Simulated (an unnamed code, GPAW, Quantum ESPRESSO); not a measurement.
# Bands by layer and vacuum level of monolayer H-WS2, part 2 of 7

How far below the vacuum do the levels of monolayer H-WS2 lie, and where along the normal do they sit? Spin–orbit coupling is left out of the bands unless a step names it.

From the literature, measured:
- Band energy, lower spin-split valence band at K against Fermi level: -1.71 eV (spin-resolved ARPES; single-orientation single layer on Au(111), about 45% coverage; 300 K; Energy relative to Fermi level, set by the Au(111) substrate contact; not intrinsic to the freestanding layer). “Spin structure of K valleys in single-layer WS2 on Au(111)”, 2018, arxiv:1807.11235.
- Band energy, valence band at Gamma relative to valence band maximum at K: -0.2 eV (nano-ARPES; single layer reference; read from nano-ARPES map; literature references cited alongside). “Unidirectional Rashba Spin Splitting in Single Layer WS2(1-x)Se2x alloy”, 2022, arxiv:2212.03248.
- Band energy, valence band maximum at K, energy below the Fermi level: 1.48 eV (nano-ARPES; as-grown CVD monolayer on epitaxial graphene/SiC; 6 K; Relative to the Fermi level, which is set by native gating from the graphene/SiC substrate). Quoted in “Graphene-driven correlated electronic states in one dimensional defects within WS2”, 2023, arxiv:2301.02721.

unnamed code, Quantum ESPRESSO 7.5 and GPAW 26.7.0; DFT, LDA, plane-wave PAW, default files, scalar-relativistic (the session's first sound run).

So far, gap on the k-mesh (eV): step 2 (the crystal that the slab is cut from) 1.27.

### Step 3. Relaxing the atoms

System of this step: WS2. The cell holds 3 atoms: 2 S and 1 W. Its edges and angles: a = 3.183 Å, b = 3.183 Å, c = 18.127 Å, α = 90.0°, β = 90.0°, γ = 120.0°. It derives from WS2. How the cell was made: sheets cut from a layered crystal; 1 sheet. Regions: L1, 1 atom (1 S); L2, 1 atom (1 W); L3, 1 atom (1 S). Vacuum lies along c.

The cut or typed positions aren't at rest, and spectra shift with geometry, so the relaxation comes first. A dispersion term is on. Its parameters are those fitted for PBE, a rough choice beside LDA, which binds strongly by itself.

Input file input.yaml:

```yaml
crystal:
  lattice:
    - [3.183122554, 0.0, 0.0]
    - [-1.591561277, 2.756664995, 0.0]
    - [0.0, 0.0, 18.1272518865]
  atoms:
    - { symbol: S, position: [0.666666667, 0.333333333, 0.586258301] }
    - { symbol: W, position: [0.333333333, 0.666666667, 0.500201644] }
    - { symbol: S, position: [0.666666667, 0.333333333, 0.413741699] }
kpoints:
  mp_grid: { grid: [12, 12, 1] }
scf:
  occupations: { method: fermi_dirac, width: 0.02 }
  n_extra_bands: 8
hamiltonian:
  xc: lda
  pseudopotentials: { kind: paw }
  dispersion: d3bj
output:
  forces: true
  write_potential: true
  volumetric_format: []
relax:
  f_tol: 0.03
  max_steps: 45
  cell: { fix: [c, alpha, beta] }
```

Launch:

```
$ dft run input.yaml --threads 4 --pin off --max-ram 12288MiB --backend cpu --events-out ev --progress --plain --runs-dir out
```

Numbers of over 12 decimals in the logs are rounded to 6 here.

Output:

```text
Warning: the engine holds no damping parameters fitted to this dispersion correction and functional, so the run takes those fitted to pbe (hamiltonian.dispersion, under Limitations)
[...]
Crystal: 3 atoms, lattice volume = 159.063 Å³
Basis set: ecut = 420 eV, 3121 PW (Γ)
Bands: 21, of which v1, the nominal top of the filled ones, is band 13 counted from 1 (12 counted from 0)
Symmetry: 6 space group operations
[...]
k-points: 19 of 144 (time reversal used)
[...]
SCF iter   1: F=—  HF=-11872.476537 eV  |F-HF|=—  |Δ(HF+E_count)|=         —  Δρ=6.40e-3  dr2=1.44e-1  ethr=1.77e-3  ⟨swp⟩=9.4  Hψ=2762  notcnv=0
[...]
SCF iter   9: F=-11872.457874 eV  HF=-11872.457874 eV  |F-HF|=4.00e-8  |Δ(HF+E_count)|=   1.21e-7  Δρ=4.57e-6  dr2=5.08e-8  ethr=3.85e-10  ⟨swp⟩=10.0  Hψ=2812  notcnv=0
SCF 1 converged in 9 iterations: F = -11872.457874 eV  dr2 = 5.08e-8
[...]
relax step   1: F+E_penalty+E_count = -11872.45787375 eV  Δ(F+E_penalty+E_count) = +0.000e0 eV  max|allowed force component| = 6.360e-1 eV/Å  Δτ_max = 0.0000 Å  P = -2.837 GPa  Ω = 159.063 Å³  fix = [c, alpha, beta]  reactions: c -1.837 GPa  (9 SCF iters, dr2 threshold 1.00e-7 eV, accepted)
Crystal: 3 atoms, lattice volume = 145.286 Å³
Basis set: ecut = 420 eV, 2821 PW (Γ)
[...]
iter 1 solved again at ethr=4.96e-4 eV; its pass at ethr=3.10e-3 eV (dr2=1.29e-1 eV) is discarded
[...]
SCF iter   9: F=-11872.513679 eV  HF=-11872.513679 eV  |F-HF|=6.15e-8  |Δ(HF+E_count)|=   2.82e-8  Δρ=3.01e-6  dr2=6.57e-8  ethr=1.15e-9  ⟨swp⟩=11.7  Hψ=2710  notcnv=0
SCF 2 converged in 9 iterations: F = -11872.513679 eV  dr2 = 6.57e-8
relax step   2: F+E_penalty+E_count = -11872.51367878 eV  Δ(F+E_penalty+E_count) = -5.581e-2 eV  max|allowed force component| = 1.263e-1 eV/Å  Δτ_max = 0.0301 Å  P = +1.212 GPa  Ω = 145.286 Å³  energy of the carried Pulay correction = +7.396e-4 eV  fix = [c, alpha, beta]  reactions: c -0.359 GPa  (9 SCF iters, dr2 threshold 3.00e-7 eV, accepted)
Crystal: 3 atoms, lattice volume = 151.179 Å³
Basis set: ecut = 420 eV, 2953 PW (Γ)
[...]
SCF iter   7: F=-11872.548394 eV  HF=-11872.548394 eV  |F-HF|=8.00e-8  |Δ(HF+E_count)|=   9.82e-9  Δρ=1.08e-5  dr2=1.38e-7  ethr=1.15e-9  ⟨swp⟩=10.5  Hψ=3097  notcnv=0
SCF 3 converged in 7 iterations: F = -11872.548394 eV  dr2 = 1.38e-7
relax step   3: F+E_penalty+E_count = -11872.54839362 eV  Δ(F+E_penalty+E_count) = -3.471e-2 eV  max|allowed force component| = 1.606e-2 eV/Å  Δτ_max = 0.0281 Å  P = -0.148 GPa  Ω = 151.179 Å³  energy of the carried Pulay correction = +4.152e-4 eV  fix = [c, alpha, beta]  reactions: c -0.055 GPa  (7 SCF iters, dr2 threshold 3.00e-7 eV, accepted)
[...]
relax step   4: F+E_penalty+E_count = -11872.54870770 eV  Δ(F+E_penalty+E_count) = -3.141e-4 eV  max|allowed force component| = 2.707e-3 eV/Å  Δτ_max = 0.0014 Å  P = -0.016 GPa  Ω = 150.708 Å³  energy of the carried Pulay correction = +4.407e-4 eV  fix = [c, alpha, beta]  reactions: c -0.022 GPa  (7 SCF iters, dr2 threshold 9.52e-8 eV, accepted)
[...]
SCF iter   1: F=—  HF=-11872.548324 eV  |F-HF|=—  |Δ(HF+E_count)|=         —  Δρ=3.83e-5  dr2=2.84e-7  ethr=1.13e-6  ⟨swp⟩=4.3  Hψ=4162  notcnv=0
eigensolver tolerance schedule: the retry pair's looser diagonalisation over-reported the residual by 1029.51 of it (diagonalisation noise at 0.60 of the residual, at the tolerance the schedule requests for it); recorded, not acted on — ethr = c·dr2/N_el stays at c = 1.0e-1
[...]
SCF iter   2: F=—  HF=-11872.548299 eV  |F-HF|=—  |Δ(HF+E_count)|=   2.54e-5  Δρ=1.90e-5  dr2=1.13e-7  ethr=1.09e-9  ⟨swp⟩=3.4  Hψ=824  notcnv=0
[...]
SCF iter   8: F=-11872.548299 eV  HF=-11872.548299 eV  |F-HF|=9.09e-12  |Δ(HF+E_count)|=  7.28e-12  Δρ=2.35e-8  dr2=4.34e-13  ethr=1.00e-12  ⟨swp⟩=8.2  Hψ=1915  notcnv=0
SCF 5 converged in 8 iterations: F = -11872.548299 eV  dr2 = 4.34e-13
relax step   5: F+E_penalty+E_count = -11872.54829907 eV  Δ(F+E_penalty+E_count) = +4.086e-4 eV  max|allowed force component| = 2.538e-3 eV/Å  Δτ_max = 0.0000 Å  P = -0.017 GPa  Ω = 150.708 Å³  fix = [c, alpha, beta]  reactions: c -0.022 GPa  stress off target by 1.46e-2 GPa on what of the cell is left free  SCF on the basis re-selected at this cell (its energy is not comparable with the rows above)  (8 SCF iters)
basis re-selected at this cell: Δ(F+E_penalty+E_count) = +4.086e-4 eV, ΔP = -0.001 GPa vs the last step (what re-selecting the basis moved, of the pressure what is left beyond the Pulay correction that the steps carried, after the strain that the cell walked since its last selection, with what the two solves' SCF thresholds leave and, on support functions, any second-order correction that the steps lacked; it is no m [...]
WARN: The output density's exchange-correlation potential varies sharply where the density is thin. Do not read a vacuum level from v_tot or v_xc, or from such a field of the output density. On a cell that repeats whose density bears no net charge and no dipole along the vacuum's axis use v_es (v_loc + v_h of the components); under efield.dipole_correction with no amplitude use v_es + v_field, which holds any externa [...]
SCF converged after 8 iterations
Free energy (F): -11872.548299 eV
[...]
Internal energy: -11872.548299 eV  (E = F + TS)
E sigma→0 (E₀):  -11872.548299 eV
Fermi energy:    0.964301 eV
[...]
--- Forces (eV/Å), atoms counted from 1 ---
  atom   1  S      0.00000000     0.00000000    -0.00194498
  atom   2  W      0.00000000     0.00000000    -0.00067148
  atom   3  S     -0.00000000     0.00000000     0.00249904
  max |Σ_I F_I| component: 1.17e-4 eV/Å
--- Stress (GPa, compression-positive) ---
       -0.014554      -0.000000       0.000000
        0.000000      -0.014554      -0.000000
        0.000000      -0.000000      -0.022025
  P = ⅓ Tr σ = -0.0170 GPa (-0.170 kbar)
--- Band table (eV; the first three rows and the last of 19) ---
  k-point 0: bands = [... 9 lower, -2.3168, -1.5189, -1.5189, -0.2793, 3.1070, 3.1070, 3.2828, 3.2828, ... 4 higher]
  k-point 1: bands = [... 9 lower, -2.6884, -1.7193, -1.3646, -0.3114, 2.9230, 2.9854, 3.1637, 3.3404, ... 4 higher]
  k-point 2: bands = [... 9 lower, -2.3741, -2.1820, -1.3894, -0.5190, 2.3781, 2.9100, 2.9745, 3.8665, ... 4 higher]
  k-point 18: bands = [... 9 lower, -3.8970, -3.3844, -2.4623, -0.0185, 2.0903, 3.2228, 4.2737, 6.0224, ... 4 higher]
--- Relaxed structure (4 steps of the walk, 4 accepted, 1 SCFs on fresh bases) ---
  F+E_penalty+E_count = -11872.54829907 eV   max|allowed force component| = 2.538e-3 eV/Å   (the final SCF, on the basis selected at the relaxed cell)
  cell:  # Å, volume = 150.7078 Å³
    - [3.098393, 0, 0]
    - [-1.549197, 2.683287, 0]
    - [0, 0, 18.1272518865]
  atoms:
    - { symbol: S, position: [0.666667, 0.333333, 0.586449] }
    - { symbol: W, position: [0.333333, 0.666667, 0.500068] }
    - { symbol: S, position: [0.666667, 0.333333, 0.413684] }
```

Run time: 6.1 s. Hardware: 4 threads of Intel Xeon Platinum 8488C (Sapphire Rapids), shared host; peak memory 0.49 GiB; 21 s of CPU time.

Relaxation path:

| step | energy less that of the first step (eV) | largest force component (eV/Å) | pressure (GPa) | volume (Å³) |
| --- | --- | --- | --- | --- |
| 1 | 0.0000 | 0.6360 | -2.84 | 159.06 |
| 2 | -0.0558 | 0.1263 | 1.21 | 145.29 |
| 3 | -0.0905 | 0.0161 | -0.15 | 151.18 |
| 4 | -0.0908 | 0.0027 | -0.02 | 150.71 |
| 5* | -0.0904 | 0.0025 | -0.02 | 150.71 |

Relaxation steps marked * repeat the geometry before them on a plane-wave basis chosen anew for their cell, so energy and pressure can jump there.

The run keeps the 6 symmetry operations that it works with, so distortions that break them were not tested.

| cell as run | before | after | change |
| --- | --- | --- | --- |
| a (Å) | 3.183 | 3.098 | -2.7 % |
| b (Å) | 3.183 | 3.098 | -2.7 % |

Final coordinates:

```xyz
3
Lattice="3.0984 0.0000 0.0000 -1.5492 2.6833 0.0000 0.0000 0.0000 18.1273" Properties=species:S:1:pos:R:3
S     1.5492    0.8944   10.6307
W     0.0000    1.7889    9.0649
S     1.5492    0.8944    7.4990
```

This step gave:

```yaml
free_energy: -11872.5483 eV
fermi_energy: 0.9643 eV
symmetry_operations: 6
pressure: -0.01704 GPa
gap_on_the_k_mesh: 1.988 eV
ionisation_potential_upper_face: 5.916 eV
upper_vacuum_level_less_the_lowest_empty_level_kohn_sham_affinity: 3.928 eV
ionisation_potential_lower_face: 5.916 eV
```

The relaxation ends with a largest force component of 0.0025 eV/Å.

### Step 4. Bands by layer

The main run: bands along the zone's path, the projected DOS and the planar potential.

Input file input.yaml:

```yaml
crystal:
  lattice:
    - [3.0983934144, 0.0, 0.0]
    - [-1.5491967072, 2.6832874078, 0.0]
    - [0.0, 0.0, 18.1272518865]
  atoms:
    - { symbol: S, position: [0.6666666667, 0.3333333333, 0.5864492756] }
    - { symbol: W, position: [0.3333333333, 0.6666666667, 0.5000678963] }
    - { symbol: S, position: [0.6666666667, 0.3333333333, 0.4136844721] }
kpoints:
  mp_grid: { grid: [12, 12, 1] }
scf:
  occupations: { method: fermi_dirac, width: 0.02 }
  n_extra_bands: 8
hamiltonian:
  xc: lda
  pseudopotentials: { kind: paw }
output:
  forces: true
  write_potential: true
  volumetric_format: []
  efg: { contact_densities: true }
  dos:
    projected: true
    de: 0.05
    e_range: [-30, 12]
    method: { smearing: { sigma: 0.12, scheme: gaussian } }
  eigenstates:
    kpoints:
      - [0.33333333, 0.33333333, 0.0]
      - [0.31666667, 0.31666667, 0.0]
      - [0.3, 0.3, 0.0]
      - [0.28333333, 0.28333333, 0.0]
      - [0.26666667, 0.26666667, 0.0]
      - [0.25, 0.25, 0.0]
      # [... 40 more points ...]
      - [0.36666667, 0.26666667, 0.0]
      - [0.35, 0.3, 0.0]
    e_range: [-8.0, 6.0]
    unfold:
      supercell_matrix: [[1, 0, 0], [0, 1, 0], [0, 0, 1]]
      layers:
        axis: 3
        edges: [0.193022, 0.435281, 0.466968, 0.533166, 0.564752, 0.807112]
```

Output:

```text
Warning: the atoms were moved onto the symmetric positions of the space group found under crystal.symmetry.tolerance 1.0e-5 (fractional; no operation is sought that the atoms, as they stand in a round, miss by more than twice it, and no atom is moved by as much as it), and the run uses the moved positions. Before a round's move an operation carried an atom to 2.47e-5 Å from where it should land, the largest such dist [...]
[...]
Crystal: 3 atoms, lattice volume = 150.708 Å³
Basis set: ecut = 420 eV, 2953 PW (Γ)
Bands: 21, of which v1, the nominal top of the filled ones, is band 13 counted from 1 (12 counted from 0)
Symmetry: 12 space group operations
[...]
k-points: 19 of 144 (time reversal used)
[...]
SCF iter   1: F=—  HF=-11871.599068 eV  |F-HF|=—  |Δ(HF+E_count)|=         —  Δρ=6.90e-3  dr2=1.66e-1  ethr=1.77e-3  ⟨swp⟩=9.6  Hψ=2887  notcnv=0
[...]
SCF iter   7: F=-11871.575299 eV  HF=-11871.575299 eV  |F-HF|=2.22e-8  |Δ(HF+E_count)|=   3.78e-9  Δρ=5.43e-6  dr2=3.93e-8  ethr=3.85e-10  ⟨swp⟩=20.5  Hψ=3832  notcnv=0
SCF 1 converged in 7 iterations: F = -11871.575299 eV  dr2 = 3.93e-8
[...]
NSCF: frozen V_eff on 48 k-points
[...]
SCF converged after 7 iterations
Free energy (F): -11871.575299 eV
[...]
Internal energy: -11871.575299 eV  (E = F + TS)
E sigma→0 (E₀):  -11871.575299 eV
Fermi energy:    0.964194 eV
[...]
--- Forces (eV/Å), atoms counted from 1 ---
  atom   1  S     -0.00000000     0.00000000     0.10307614
  atom   2  W     -0.00000000    -0.00000000     0.00000000
  atom   3  S      0.00000000     0.00000000    -0.10307614
  max |Σ_I F_I| component: 1.85e-17 eV/Å
[...]
atom   1  S  V_zz =    -4.842514   η = 0.0000   by run symmetry: allowed
            electrostatic potential = -1626.389152 V   contact ρ = 19606.746803 e/Å³
  atom   2  W  V_zz =   -17.116514   η = 0.0000   by run symmetry: allowed
            electrostatic potential = -14794.019079 V   contact ρ = 8788651.000421 e/Å³
  atom   3  S  V_zz =    -4.842514   η = 0.0000   by run symmetry: allowed
            electrostatic potential = -1626.389152 V   contact ρ = 19606.746803 e/Å³
--- Band table (eV; the first three rows and the last of 19) ---
  k-point 0: bands = [... 9 lower, -2.3170, -1.5191, -1.5191, -0.2794, 3.1068, 3.1068, 3.2827, 3.2827, ... 4 higher]
  k-point 1: bands = [... 9 lower, -2.6885, -1.7195, -1.3648, -0.3115, 2.9229, 2.9853, 3.1636, 3.3403, ... 4 higher]
  k-point 2: bands = [... 9 lower, -2.3743, -2.1822, -1.3896, -0.5191, 2.3780, 2.9099, 2.9744, 3.8664, ... 4 higher]
  k-point 18: bands = [... 9 lower, -3.8971, -3.3846, -2.4624, -0.0186, 2.0902, 3.2227, 4.2736, 6.0223, ... 4 higher]
```

Run time: 4.4 s. Hardware: 4 threads; peak memory 0.5 GiB; 15 s of CPU time.

Numbers from this step:

* free energy: -11871.5753 eV
* Fermi energy: 0.9642 eV
* symmetry operations: 12
* share of occupied states in no projected shell: 0.0131 of the occupied states in the window
* upper vacuum level less the lowest empty level (Kohn–Sham affinity): 3.929 eV

A(k,E), total over k along the path and E. Zero: valence-band maximum.

Ten even steps from '0' (0.08 eV⁻¹) to '9' (4.29 eV⁻¹), each cell a mean:
```
000001210000100000122222332000
221000012100000012111223343222
113431001222322321222223334311
222234433479998543213443332122
112211234532123443443100001211
210022222100000012210000000012
000000000000000000000000000000
000000000000000000000000000000
000000000000000000000000000000
221000000112222100000000001122
001221123211111222000012222100
000013433322222222334554200000
000222111134444324553211220000
222101223423332353222222243222
110022013356565312221000012111
322321233332123321012222222433
345433332200000233100111112233
232234321000000013432222222222
210122210000000000133222111012
221322220000000001111122221112
344321012100000122121000012443
100000000122222100001221222101
```
Columns: k along the path (Å⁻¹) from 0 to 3.20; rows upwards: E (eV) from -6.72 to 4.96.

A(k,E), top over k along the path and E. Zero: valence-band maximum.

Ten even steps from '_' (0.02 eV⁻¹) to '@' (1.20 eV⁻¹), each cell a mean:
```
__________..::..________....________..::::::::::--::..______
....__________..::..____________..::........::::::--::......
__........______..::::::--::::::......::............::::..__
::::......::::::::==##@@@@@@%%++--::......::..________..::::
____......__..::====--::..::--==--------::__________________
________..::::::::..__________....::..______________________
____________________________________________________________
____________________________________________________________
____________________________________________________________
..________________..............________________________....
______..........::::............::..________....::....______
________..::--==----::::..::::::::::::::--======::__________
____..::--::::......::--------::::==++==--......::::________
::::--......::::::::..::--::..::--::::::----------++==--::::
::..__..::::__..::::----------::....::....________..--....::
==------::....::::::....__....::::____..::::::....::::++====
--==++==------::::..__________..::::..______........::--==--
::--::::--==--::..________________::----::::::....::::::::::
::..__..::::..______________________..----::::........__..::
--::..::::..::..__________________....__..::------::::....--
--====--::..__......__________............________..::====--
..________________..............________..::::..::::::..__..
```
Columns: k along the path (Å⁻¹) from 0 to 3.20; rows upwards: E (eV) from -6.72 to 4.96.

A(k,E), middle over k along the path and E. Zero: valence-band maximum.

Values in eV⁻¹, 12 rows by 16 columns, each cell a mean:
```
0.43 0.20 0.15 0.24 0.19 0.06 0.07 0.06 0.09 0.25 0.30 0.35 0.43 0.55 0.37 0.44
0.38 0.78 0.81 0.41 0.27 0.52 0.70 0.62 0.44 0.35 0.37 0.66 0.99 0.88 0.66 0.37
0.45 0.46 0.40 0.57 0.74 0.55 0.30 0.41 0.65 0.68 0.78 0.57 0.28 0.34 0.51 0.46
0.21 0.08 0.14 0.25 0.13 0.06 0.04 0.05 0.08 0.11 0.08 0.05 0.04 0.05 0.07 0.21
0.17 0.06 0.04 0.05 0.05 0.05 0.06 0.06 0.05 0.04 0.04 0.03 0.03 0.04 0.07 0.18
0.44 0.46 0.31 0.23 0.28 0.27 0.26 0.26 0.27 0.18 0.08 0.10 0.18 0.32 0.44 0.43
0.05 0.11 0.25 0.31 0.19 0.29 0.45 0.38 0.21 0.40 0.59 0.46 0.32 0.15 0.07 0.05
0.16 0.12 0.14 0.24 0.49 0.60 0.61 0.59 0.59 0.42 0.18 0.15 0.15 0.20 0.17 0.16
0.20 0.27 0.22 0.23 0.34 0.56 0.52 0.56 0.43 0.16 0.20 0.22 0.21 0.18 0.23 0.21
0.32 0.29 0.36 0.41 0.33 0.08 0.05 0.06 0.21 0.38 0.31 0.29 0.30 0.31 0.30 0.31
0.13 0.16 0.25 0.33 0.16 0.05 0.03 0.04 0.08 0.24 0.19 0.15 0.15 0.15 0.12 0.13
0.17 0.18 0.14 0.09 0.24 0.31 0.27 0.30 0.31 0.18 0.21 0.18 0.11 0.13 0.19 0.17
```
Columns: k along the path (Å⁻¹) from 0 to 3.20; rows upwards: E (eV) from -6.72 to 4.96.

Peaks of A(k,E) at the labelled points: for each region the eleven nearest the zero at most, each over 6 % of that point's highest, and the highest may be left out; weight and spread sum the levels within three half widths or 0.3 eV, so near peaks share levels. Peaks of the spectral function, the first 40 of 68 rows:

| point | weight on | E (eV) | A (1/eV) | weight near the peak | rms spread of levels (eV) |
| --- | --- | --- | --- | --- | --- |
| K | total | -6.1 | 1.863 | 2 | 0.259 |
| K | total | -5.6 | 1.92 | 2 | 0.259 |
| K | total | -4.68 | 1.842 | 1 | 0 |
| K | total | -3.88 | 1.968 | 2 | 0.256 |
| K | total | -3.38 | 1.944 | 2 | 0.256 |
| K | total | -2.44 | 1.733 | 1 | 0 |
| K | total | 0 | 1.645 | 1 | 0 |
| K | total | 2.1 | 1.683 | 1 | 0 |
| K | total | 3.24 | 1.722 | 1 | 0 |
| K | total | 4.28 | 1.699 | 1 | 0 |
| K | top | -6.1 | 0.469 | 0.556 | 0.257 |
| K | top | -5.6 | 0.584 | 0.556 | 0.257 |
| K | top | -4.68 | 0.515 | 0.277 | 0 |
| K | top | -3.86 | 0.549 | 0.659 | 0.251 |
| K | top | -3.38 | 0.724 | 0.659 | 0.251 |
| K | top | -2.44 | 0.525 | 0.302 | 0 |
| K | top | 0 | 0.193 | 0.114 | 0 |
| K | top | 2.12 | 0.086 | 0.041 | 0 |
| K | top | 3.24 | 0.445 | 0.27 | 0 |
| K | top | 4.28 | 0.253 | 0.145 | 0 |
| K | middle | -6.1 | 0.312 | 0.248 | 0.233 |
| K | middle | -5.6 | 0.176 | 0.248 | 0.233 |
| K | middle | -4.68 | 0.37 | 0.201 | 0 |
| K | middle | -3.88 | 0.581 | 0.379 | 0.156 |
| K | middle | -2.44 | 0.305 | 0.174 | 0 |
| K | middle | 0 | 1.061 | 0.656 | 0 |
| K | middle | 2.1 | 1.04 | 0.632 | 0 |
| K | middle | 3.24 | 0.56 | 0.307 | 0 |
| K | middle | 4.28 | 0.947 | 0.571 | 0 |
| Γ | total | -6.66 | 1.613 | 1 | 0 |
| Γ | total | -2.84 | 3.469 | 3 | 0.255 |
| Γ | total | -2.32 | 2.194 | 3 | 0.255 |
| Γ | total | -1.5 | 3.404 | 2 | 0 |
| Γ | total | -0.26 | 1.735 | 1 | 0 |
| Γ | total | 3.22 | 5.39 | 4 | 0.088 |
| Γ | top | -6.66 | 0.363 | 0.226 | 0 |
| Γ | top | -2.84 | 0.442 | 0.544 | 0.267 |
| Γ | top | -2.3 | 0.591 | 0.544 | 0.267 |
| Γ | top | -1.5 | 0.671 | 0.389 | 0 |
| Γ | top | -0.26 | 0.376 | 0.217 | 0 |

[end of part 2 of 7]

[Logs are printed without paths, hosts, clocks, repeated set-up lines and the standing remarks that a program may print on its own settings, such as how far it seeks lower states.]

[Hosts, paths, dates, database ids (printed as entryN), source tags and the programs' standing remarks are cut or masked in the printed files.]

[Maps of the electrostatic potential energy from the unnamed code leave out the sawtooth potential of an applied field or a dipole correction, so their vacuum need not be flat; work functions include it.]
